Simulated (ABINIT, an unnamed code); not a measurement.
# A GW chain in ABINIT: KIO3 (R3), part 3 of 3

Wanted: ground state, empty states, screening and self-energy for KIO3 (R3).

ABINIT 10.8.3; PBEsol and many-body steps on it, plane waves. Known limits of the many-body steps: not at the basis limit; no spin-orbit coupling; coarse k mesh.

So far. Step 3 (Bands along the symmetry lines): The gap is 2.457 eV, as in the run before at this level. Step 4 (Empty states on the mesh, 2×2×2 mesh, 68 bands): On this mesh the gap is 2.457 eV.

## (5) Screening, 2×2×2 mesh, 62 bands, screening to 98 eV

The RPA dielectric matrix is built and inverted for each q.

This step: RPA screening on PBEsol, plane waves, norm-conserving pseudopotentials.

File run.abi:

```
acell 3*1.0 Angstrom
rprim 
  3.155098949409 1.821597227778 2.678999402088
  -3.155098949409 1.821597227778 2.678999402088
  0.000000000000 -3.643194455506 2.678999402123
ntypat 3
znucl 19 53 8
natom 5
typat 1 2 3 3 3
xred 
  0.505789000000 0.505789000000 0.505789000000
  0.004742000000 0.004742000000 0.004742000000
  0.599984000000 0.035378000000 0.057337000000
  0.035378000000 0.057337000000 0.599984000000
  0.057337000000 0.599984000000 0.035378000000
pp_dirpath "pseudos"
pseudos "K.upf, I.upf, O.upf"
ecut 36
ngkpt 2 2 2
nshiftk 1
shiftk 0 0 0
kptopt 1
chksymbreak 0
istwfk *1
occopt 1
irdwfk 1
optdriver 3
nband 62
ecuteps 3.6
inclvkb 2
awtr 1
symchi 1
indata_prefix "in"
outdata_prefix "out"
tmpdata_prefix "tmp"
```

The run is started by

```
$ OMP_NUM_THREADS=1 mpirun -n 4 abinit run.abi > log
```

Numbers of over 12 decimals in the logs are rounded to 6 here.

Log:

```text
.Version 10.8.3 of ABINIT. v10.8.2 released Aug 2026.

 Symmetries : space group R3 (#146); Bravais hR (rhombohedral)
[... echo of the input left out ...]
== DATASET  1 ==================================================================
-   mpi_nproc: 4, omp_nthreads: 1 (-1 if OMP is not activated)

--- !DatasetInfo
iteration_state: {dtset: 1, }
dimensions: {natom: 5, nkpt: 4, mband: 62, nsppol: 1, nspinor: 1, nspden: 1, mpw: 6433, }
cutoff_energies: {ecut:  36.0, pawecutdg:  -1.0, }
electrons: {nelect:   3.40000000E+01, charge:   0.00000000E+00, occopt:   1.00000000E+00, tsmear:   1.00000000E-02, }

 SCREENING: Calculation of the susceptibility and dielectric matrices

 Based on a program developped by R.W. Godby, V. Olevano, G. Onida, and L. Reining.
 Incorporated in ABINIT by V. Olevano, G.-M. Rignanese, and M. Torrent.
.Using double precision arithmetic ; gwpc =  8

[... cell and pseudopotentials left out ...]
--------------------------------------------------------------------------------

 ==== K-mesh for the wavefunctions ====
 Number of points in the irreducible wedge :     4
[... list of points left out ...]
 Together with  3 symmetry operations and time-reversal symmetry
 yields     8 points in the full Brillouin Zone.

 ==== Q-mesh for the screening function ====
 Number of points in the irreducible wedge :     4
[... list of points left out ...]
 Together with  3 symmetry operations and time-reversal symmetry
 yields     8 points in the full Brillouin Zone.

 setmesh: FFT mesh size selected  =    32x   32x   32
          total number of points  =        32768

 vcoul_init : cutoff-mode = AUXILIARY_FUNCTION
 q-points for optical limit:   1
     1)      0.000010    0.000020    0.000030

- screening: taking advantage of time-reversal symmetry
- Maximum band index for partially occupied states nbvw = 17
- Remaining bands to be divided among processors   nbcw = 45
- Number of bands treated by each node ~11

 Number of electrons calculated from density =   34.0000; Expected =   34.0000
 average of density, n =  0.054537
 r_s =    1.6358
 omega_plasma =   22.5269 [eV]

 calculating chi0 at frequencies [eV] :
  1    0.000000E+00    0.000000E+00
  2    0.000000E+00    2.252694E+01

--------------------------------------------------------------------------------
  q-point number  1        q = ( 0.000000, 0.000000, 0.000000) [r.l.u.]
--------------------------------------------------------------------------------
[... chi0 elements left out ...]
 For q-point:  0.000010 0.000020 0.000030
  dielectric constant =   4.2789
  dielectric constant without local fields =   5.0559

  Average fulfillment of the sum rule on Im[epsilon] for q-point    1 :     41.62  [%]
[... wings left out ...]
  q-point number  2        q = ( 0.500000, 0.000000, 0.000000) [r.l.u.]
--------------------------------------------------------------------------------
[... chi0 elements left out ...]
  Average fulfillment of the sum rule on Im[epsilon] for q-point    2 :     52.01  [%]

 [... 2 further q-points ...]
```

Numbers from this step:

```
ε∞ with local fields, on this mesh, along the program's q direction : 4.279
the same without local fields                                       : 5.056
plasma frequency                                                    : 22.53 eV
plane waves in the screening matrix                                 : 191
```

Local fields lower ε∞ by 15 %. On a Γ-centred mesh this coarse the value itself is usually too large, while a short band sum pulls it down.

## (6) Self-energy, 2×2×2 mesh, 62 bands, screening to 98 eV

The self-energy is evaluated for the states that the input lists, and the levels follow from it, in one-shot runs by the linearised quasiparticle equation.

This step: G0W0 on PBEsol, plane waves, norm-conserving pseudopotentials.

run.abi: that of step 5 with these lines changed.

```diff
@@ -26,8 +26,17 @@
 irdwfk 1
-optdriver 3
+optdriver 4
 nband 62
+gwcalctyp 0
+ecutsigx 36
+symsigma 1
+nkptgw 2
+kptgw 
+  0.5000000000 0.5000000000 0.5000000000
+  0.0000000000 0.0000000000 0.0000000000
+bdgw 
+  16 19
+  15 20
 ecuteps 3.6
-inclvkb 2
-awtr 1
-symchi 1
+irdscr 1
+ppmodel 1
 indata_prefix "in"
```

Log:

```text
.Version 10.8.3 of ABINIT. v10.8.2 released Aug 2026.

 Symmetries : space group R3 (#146); Bravais hR (rhombohedral)
[... echo of the input left out ...]
== DATASET  1 ==================================================================
-   mpi_nproc: 4, omp_nthreads: 1 (-1 if OMP is not activated)

--- !DatasetInfo
iteration_state: {dtset: 1, }
dimensions: {natom: 5, nkpt: 4, mband: 62, nsppol: 1, nspinor: 1, nspden: 1, mpw: 6433, }
cutoff_energies: {ecut:  36.0, pawecutdg:  -1.0, }
electrons: {nelect:   3.40000000E+01, charge:   0.00000000E+00, occopt:   1.00000000E+00, tsmear:   1.00000000E-02, }

 SIGMA: Calculation of the GW corrections

 Based on a program developped by R.W. Godby, V. Olevano, G. Onida, and L. Reining.
 Incorporated in ABINIT by V. Olevano, G.-M. Rignanese, and M. Torrent.
.Using double precision arithmetic ; gwpc =  8

[... cell and pseudopotentials left out ...]
--------------------------------------------------------------------------------

 ==== K-mesh for the wavefunctions ====
 Number of points in the irreducible wedge :     4
[... list of points left out ...]
 Together with  3 symmetry operations and time-reversal symmetry
 yields     8 points in the full Brillouin Zone.

 ==== Q-mesh for screening function ====
 Number of points in the irreducible wedge :     4
[... list of points left out ...]
 Together with  3 symmetry operations and time-reversal symmetry
 yields     8 points in the full Brillouin Zone.

 vcoul_init : cutoff-mode = AUXILIARY_FUNCTION
 q-points for optical limit:   1
     1)      0.000010    0.000020    0.000030
 setmesh: FFT mesh size selected  =    48x   48x   48
          total number of points  =       110592

 Number of electrons calculated from density =   34.0000; Expected =   34.0000
 average of density, n =  0.054537
 r_s =    1.6358
 omega_plasma =   22.5269 [eV]

 === KS Band Gaps ===
  >>>> For spin  1
   Minimum direct gap =   2.4574 [eV], located at k-point      :   0.5000  0.5000  0.5000
   Fundamental gap    =   2.4574 [eV], Top of valence bands at :   0.5000  0.5000  0.5000
                                       Bottom of conduction at :   0.5000  0.5000  0.5000
 SIGMA fundamental parameters:
 PLASMON POLE MODEL  1
 number of plane-waves for SigmaX                 6433
 number of plane-waves for SigmaC and W            191
 number of plane-waves for wavefunctions          6433
 number of bands                                    62
 number of independent spin polarizations            1
 number of spinorial components                      1
 number of k-points in IBZ                           4
 number of q-points in IBZ                           4
 number of symmetry operations                       3
 number of k-points in BZ                            8
 number of q-points in BZ                            8
 number of frequencies for dSigma/dE                 9
 frequency step for dSigma/dE [eV]                0.25
 number of omega for Sigma on real axis              0
 max omega for Sigma on real axis  [eV]           0.00
 zcut for avoiding poles [eV]                     0.10

 EPSILON^-1 parameters (SCR file):
 dimension of the eps^-1 matrix on file            191
 dimension of the eps^-1 matrix used               191
 number of plane-waves for wavefunctions          6433
 number of bands                                    62
 number of q-points in IBZ                           4
 number of frequencies                               2
 number of real frequencies                          1
 number of imag frequencies                          1

 matrix elements of self-energy operator (all in [eV])

 Perturbative Calculation

--- !SelfEnergy_ee
iteration_state: {dtset: 1, }
kpoint     : [   0.500,    0.500,    0.500, ]
spin       : 1
KS_gap     :    2.457
QP_gap     :    4.238
Delta_QP_KS:    1.780
data: !SigmaeeData |
     Band     E0 <VxcDFT>   SigX SigC(E0)      Z dSigC/dE  Sig(E)    E-E0       E
       16   1.318 -19.348 -24.620   5.049   0.760  -0.316 -19.517  -0.170   1.149
       17   1.914 -16.956 -20.562   3.367   0.789  -0.268 -17.144  -0.188   1.725
       18   4.371 -13.616  -9.527  -2.132   0.814  -0.229 -12.024   1.592   5.963
       19   4.371 -13.616  -9.527  -2.132   0.814  -0.229 -12.024   1.592   5.963

--- !SelfEnergy_ee
iteration_state: {dtset: 1, }
kpoint     : [   0.000,    0.000,    0.000, ]
spin       : 1
KS_gap     :    5.973
QP_gap     :    7.336
Delta_QP_KS:    1.363
data: !SigmaeeData |
     Band     E0 <VxcDFT>   SigX SigC(E0)      Z dSigC/dE  Sig(E)    E-E0       E
       15   0.613 -18.621 -23.990   4.999   0.762  -0.313 -18.903  -0.282   0.331
       16   0.613 -18.621 -23.990   4.999   0.762  -0.313 -18.903  -0.282   0.331
       17   0.870 -18.685 -24.138   5.112   0.759  -0.317 -18.944  -0.259   0.611
       18   6.843  -9.380  -5.052  -3.021   0.845  -0.183  -8.275   1.104   7.947
       19   8.373 -16.604 -10.953  -2.843   0.784  -0.275 -14.401   2.202  10.575
       20   8.373 -16.604 -10.953  -2.843   0.784  -0.275 -14.401   2.202  10.575

== END DATASET(S) ==============================================================
================================================================================

 -outvars: echo values of variables after computation  --------
           etotal      0.0000000000E+00
            nband          62
             nkpt           4
          spgroup         146
 [... the other variables as echoed above ...]

 Calculation completed.
```

Numbers from this step:

| Property | Result |
| --- | --- |
| G0W0 gap on the points computed | 4.238 eV |
| starting gap on the mesh | 2.457 eV |
| k of the valence top | 0.5, 0.5, 0.5 |
| k of the conduction bottom | 0.5, 0.5, 0.5 |
| Z at the valence top | 0.789 |
| Z at the conduction bottom | 0.814 |
| least direct G0W0 gap on the computed points | 4.238 eV |

The gap on the mesh goes from 2.46 eV to 4.24 eV, a correction of +1.78 eV.

Limits: finite bands, cutoff and mesh; no spin-orbit coupling; coarse k mesh. v1 is the top filled band, c1 the lowest empty one. The levels before and after the correction (eV, zero at the valence-band top of each column):

|  | conduction bottom | valence top |
| --- | --- | --- |
| Kohn-Sham | 2.46 | 0.00 |
| G0W0 | 4.24 | 0.00 |

|  | level | energy (eV) |
| --- | --- | --- |
| Kohn-Sham | (0.5 0.5 0.5) v2 | -0.595 |
| Kohn-Sham | (0.5 0.5 0.5) v1 | 0.000 |
| Kohn-Sham | (0.5 0.5 0.5) c1-c2 | 2.457 |
| G0W0 | (0.5 0.5 0.5) v2 | -0.576 |
| G0W0 | (0.5 0.5 0.5) v1 | 0.000 |
| G0W0 | (0.5 0.5 0.5) c1-c2 | 4.238 |

## (8) Outcome

* PBEsol gap: 2.46 eV, direct
* G0W0 gap on the mesh: 4.24 eV
* GW settings: 2×2×2 mesh, 62 bands, screening to 98 eV, Godby-Needs plasmon pole
* known limits: not at the basis limit; no spin-orbit coupling; coarse k mesh

In words: G0W0 moves the gap on the mesh from 2.46 eV to 4.24 eV (+1.78 eV), with Z of 0.79 and 0.81 at the edges. Local fields lower the RPA ε∞ on this mesh from 5.06 to 4.28; a Γ-centred mesh this coarse tends to raise both, most where the direct gap is narrow, while a short band sum lowers them. Only 2 of the mesh's irreducible points were corrected, so a valley elsewhere could overtake. The dearest step here is «bands along the symmetry lines». Bands and cutoff are finite, so the gap is not at the basis limit. The miss can reach some tenths of an eV and take either sign; the mesh is an error of its own. In the G0W0 run levels were corrected at 2 k points alone, so a gap called «on the mesh» is the least over those, and an edge elsewhere would be missed. The 2×2×2 mesh is coarse for this cell, which bears on the long-range parts of exchange and screening. The many-body steps are scalar-relativistic: spin-orbit coupling is not in them.

[Paths, hosts, dates, memory and timing lines, banners, echoed tables and standing remarks are left out of the program output.]

[Logs are printed without paths, hosts, clocks, repeated set-up lines and the standing remarks that a program may print on its own settings, such as how far it seeks lower states.]

[Runs of the session that timed out or met a known fault of the program may be left out.]

[Hosts, paths, dates, database ids (printed as entryN), source tags and the programs' standing remarks are cut or masked in the printed files.]

[G0W0 gaps are taken among the corrected bands and points alone; a level outside them can change the order at an edge.]

[Where the unnamed code stands beside ABINIT at settings called matched, ABINIT's density can come from a denser mesh and the files from another edition; pairs whose starting gaps differed by over 0.03 eV were left out, so agreement reads better than it is.]
